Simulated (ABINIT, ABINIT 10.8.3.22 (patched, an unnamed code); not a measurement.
# A GW run on KZnF3 (Pm-3m) in ABINIT, with inputs changed

Aim: change inputs of a GW run on KZnF3 (Pm-3m) and see what moves.

Program: ABINIT 10.8.3.22 (patched build). Level of theory: LDA and many-body steps on it, plane waves. Results are calculated unless marked as measured.

This is a report of a sequence of runs, with most program output left out.

## (1) The structure

The structure is cubic, space group Pm-3m (No. 221). Conventional cell: a = 4.050 Å, b = 4.050 Å, c = 4.050 Å, α = 90.00°, β = 90.00°, γ = 90.00°. Nearest to K lie 12 F at 2.86 Å. Nearest to Zn lie 6 F at 2.03 Å. Nearest to F lie 2 Zn at 2.03 Å and 4 K at 2.86 Å. Farther neighbours and most contacts between anions are not listed.

Structure file:

```cif
data_structure
_symmetry_space_group_name_H-M 'P 1'
_symmetry_Int_Tables_number 1
_cell_length_a 4.0500
_cell_length_b 4.0500
_cell_length_c 4.0500
_cell_angle_alpha 90.000
_cell_angle_beta 90.000
_cell_angle_gamma 90.000
_cell_volume 66.43
loop_
_atom_site_label
_atom_site_type_symbol
_atom_site_fract_x
_atom_site_fract_y
_atom_site_fract_z
_atom_site_occupancy
K1 K 0.00000 0.00000 0.00000 1
Zn2 Zn 0.50000 0.50000 0.50000 1
F3 F 0.50000 0.50000 0.00000 1
F4 F 0.00000 0.50000 0.50000 1
F5 F 0.50000 0.00000 0.50000 1
```

The cell and positions come from the Crystallography Open Database and are kept as given unless a step says otherwise.

## (2) Screening, 2×2×2 mesh, 69 bands, screening to 114.3 eV

This step: ABINIT 10.8.3.22 (patched build); RPA screening on LDA, plane waves, norm-conserving pseudopotentials.

The RPA dielectric matrix is built and inverted for each q.

File run.abi:

```
acell 3*1.0 Angstrom
rprim 
  4.050000000000 0.000000000000 0.000000000000
  0.000000000000 4.050000000000 0.000000000000
  0.000000000000 0.000000000000 4.050000000000
ntypat 3
znucl 19 30 9
natom 5
typat 1 2 3 3 3
xred 
  0.000000000000 0.000000000000 0.000000000000
  0.500000000000 0.500000000000 0.500000000000
  0.500000000000 0.500000000000 0.000000000000
  0.000000000000 0.500000000000 0.500000000000
  0.500000000000 0.000000000000 0.500000000000
pp_dirpath "pseudos"
pseudos "K.upf, Zn.upf, F.upf"
ecut 36
ngkpt 2 2 2
nshiftk 1
shiftk 0 0 0
kptopt 1
chksymbreak 0
istwfk *1
occopt 1
irdwfk 1
optdriver 3
nband 69
ecuteps 4.2
inclvkb 2
awtr 1
symchi 1
indata_prefix "in"
outdata_prefix "out"
tmpdata_prefix "tmp"
```

Run with:

```console
$ abinit run.abi > log
```

It took 22 s on 1 MPI rank of Arm Neoverse V1, shared host; peak memory 0.24 GiB.

Numbers from this step:

- ε∞ with local fields, on this mesh, along the program's q direction: 2.399
- the same without local fields: 2.532
- plasma frequency: 32.22 eV
- plane waves in the screening matrix: 179

Local fields lower ε∞ by 5 %. On a Γ-centred mesh this coarse the value itself is usually too large, while a short band sum pulls it down.

## (3) Base

The self-energy is evaluated for the states that the input lists, and the levels follow from it, in one-shot runs by the linearised quasiparticle equation.

This step: G0W0 on LDA, plane waves, norm-conserving pseudopotentials.

run.abi, as its differences from that of step 2:

```diff
@@ -26,8 +26,17 @@
 irdwfk 1
-optdriver 3
+optdriver 4
 nband 69
+gwcalctyp 0
+ecutsigx 36
+symsigma 1
+nkptgw 2
+kptgw 
+  0.5000000000 0.5000000000 0.5000000000
+  0.0000000000 0.0000000000 0.0000000000
+bdgw 
+  24 28
+  23 28
 ecuteps 4.2
-inclvkb 2
-awtr 1
-symchi 1
+irdscr 1
+ppmodel 1
 indata_prefix "in"
```

Run with:

```console
$ abinit run.abi > log
```

Wall time 9.9 s (1 MPI rank); peak memory 0.28 GiB.

Numbers from this step:

```yaml
g0w0_gap_on_the_points_computed: 7.883 eV
starting_gap_on_the_mesh: 3.736 eV
k_of_the_valence_top: 0.5, 0.5, 0.5
k_of_the_conduction_bottom: 0, 0, 0
z_at_the_valence_top: 0.82
z_at_the_conduction_bottom: 0.874
least_direct_g0w0_gap_on_the_computed_points: 9.416 eV
```

The gap on the mesh goes from 3.74 eV to 7.88 eV, a correction of +4.15 eV.

## (4) No symmetry in the self-energy

run.abi, as its differences from that of step 3:

```diff
@@ -30,3 +30,3 @@
 ecutsigx 36
-symsigma 1
+symsigma 0
 nkptgw 2
```

Run with:

```console
$ abinit run.abi > log
```

Elapsed: 16 s, on 1 MPI rank; peak memory 0.28 GiB.

Numbers from this step:

| Property | Result |
| --- | --- |
| G0W0 gap on the points computed | 7.881 eV |
| starting gap on the mesh | 3.736 eV |
| k of the valence top | 0.5, 0.5, 0.5 |
| k of the conduction bottom | 0, 0, 0 |
| Z at the valence top | 0.82 |
| Z at the conduction bottom | 0.874 |
| least direct G0W0 gap on the computed points | 9.415 eV |

Against G0W0 in ABINIT (2×2×2 mesh, 69 bands, screening to 114.3 eV, Godby-Needs plasmon pole), the gap moves by −0.002 eV.

## (5) Point off the mesh

run.abi, as its differences from that of step 4:

```diff
@@ -30,10 +30,8 @@
 ecutsigx 36
-symsigma 0
-nkptgw 2
+symsigma 1
+nkptgw 1
 kptgw 
-  0.5000000000 0.5000000000 0.5000000000
-  0.0000000000 0.0000000000 0.0000000000
+  0.137 0.291 0
 bdgw 
-  24 28
-  23 28
+  25 26
 ecuteps 4.2
```

Run with:

```console
$ abinit run.abi > log
```

Elapsed: 2.4 s, on 1 MPI rank; peak memory 0.05 GiB.

The run stopped with an error after 2.4 s.

The program's words: k-point [ 1.3700E-01,  2.9100E-01,  0.0000E+00]  not in the list of k points treated in the preparatory SCF run. Change kptgw, or shiftk of previous run.

The fault put into this input: point off the mesh.

## (6) The runs together

Times are wall times on 1 MPI rank of Arm Neoverse V1, shared host, good to a factor of about two. A run's time includes the screening step that it read.

```csv
run,mesh,bands,screening cutoff (eV),DFT gap (eV),gap on the mesh (eV),direct (eV),ε∞ used,time
base,2×2×2,69,114.3,3.736,7.883,9.416,2.40,32 s
no symmetry in the self-energy,2×2×2,69,114.3,3.736,7.881,9.415,2.40,38 s
```

## (7) Results

```yaml
base: 7.883 eV
no_symmetry_in_the_self_energy: 7.881 eV
known_limits: not at the basis limit; d shell near the gap, gap tends to lie low; coarse k mesh
```

**Reading.** No symmetry in the self-energy: −0.002 eV against base (keys changed: symsigma). Bands and cutoff are finite, so the gap is not at the basis limit. The miss can reach some tenths of an eV and take either sign; the mesh is an error of its own. In the G0W0 runs levels were corrected at 2 k points alone, so a gap called «on the mesh» is the least over those, and an edge elsewhere would be missed. The 2×2×2 mesh is coarse for this cell, which bears on the long-range parts of exchange and screening. This is the ideal cubic cell; many perovskites, halides above all, are cubic only on average, and local tilts or off-centring can widen the gap. A d shell, filled or nearly so, lies near the gap. One-shot GW converges very slowly in bands there, not always from below, and on a semilocal start the gap tends to come out low; starts rich in exact exchange can overshoot instead.

[Paths, hosts, dates, memory and timing lines, banners, echoed tables and standing remarks are left out of the program output.]

[Logs are printed without paths, hosts, clocks, repeated set-up lines and the standing remarks that a program may print on its own settings, such as how far it seeks lower states.]

[Runs of the session that timed out or met a known fault of the program may be left out.]

[Hosts, paths, dates, database ids (printed as entryN), source tags and the programs' standing remarks are cut or masked in the printed files.]

[G0W0 gaps are taken among the corrected bands and points alone; a level outside them can change the order at an edge.]

[Where the unnamed code stands beside ABINIT at settings called matched, ABINIT's density can come from a denser mesh and the files from another edition; pairs whose starting gaps differed by over 0.03 eV were left out, so agreement reads better than it is.]
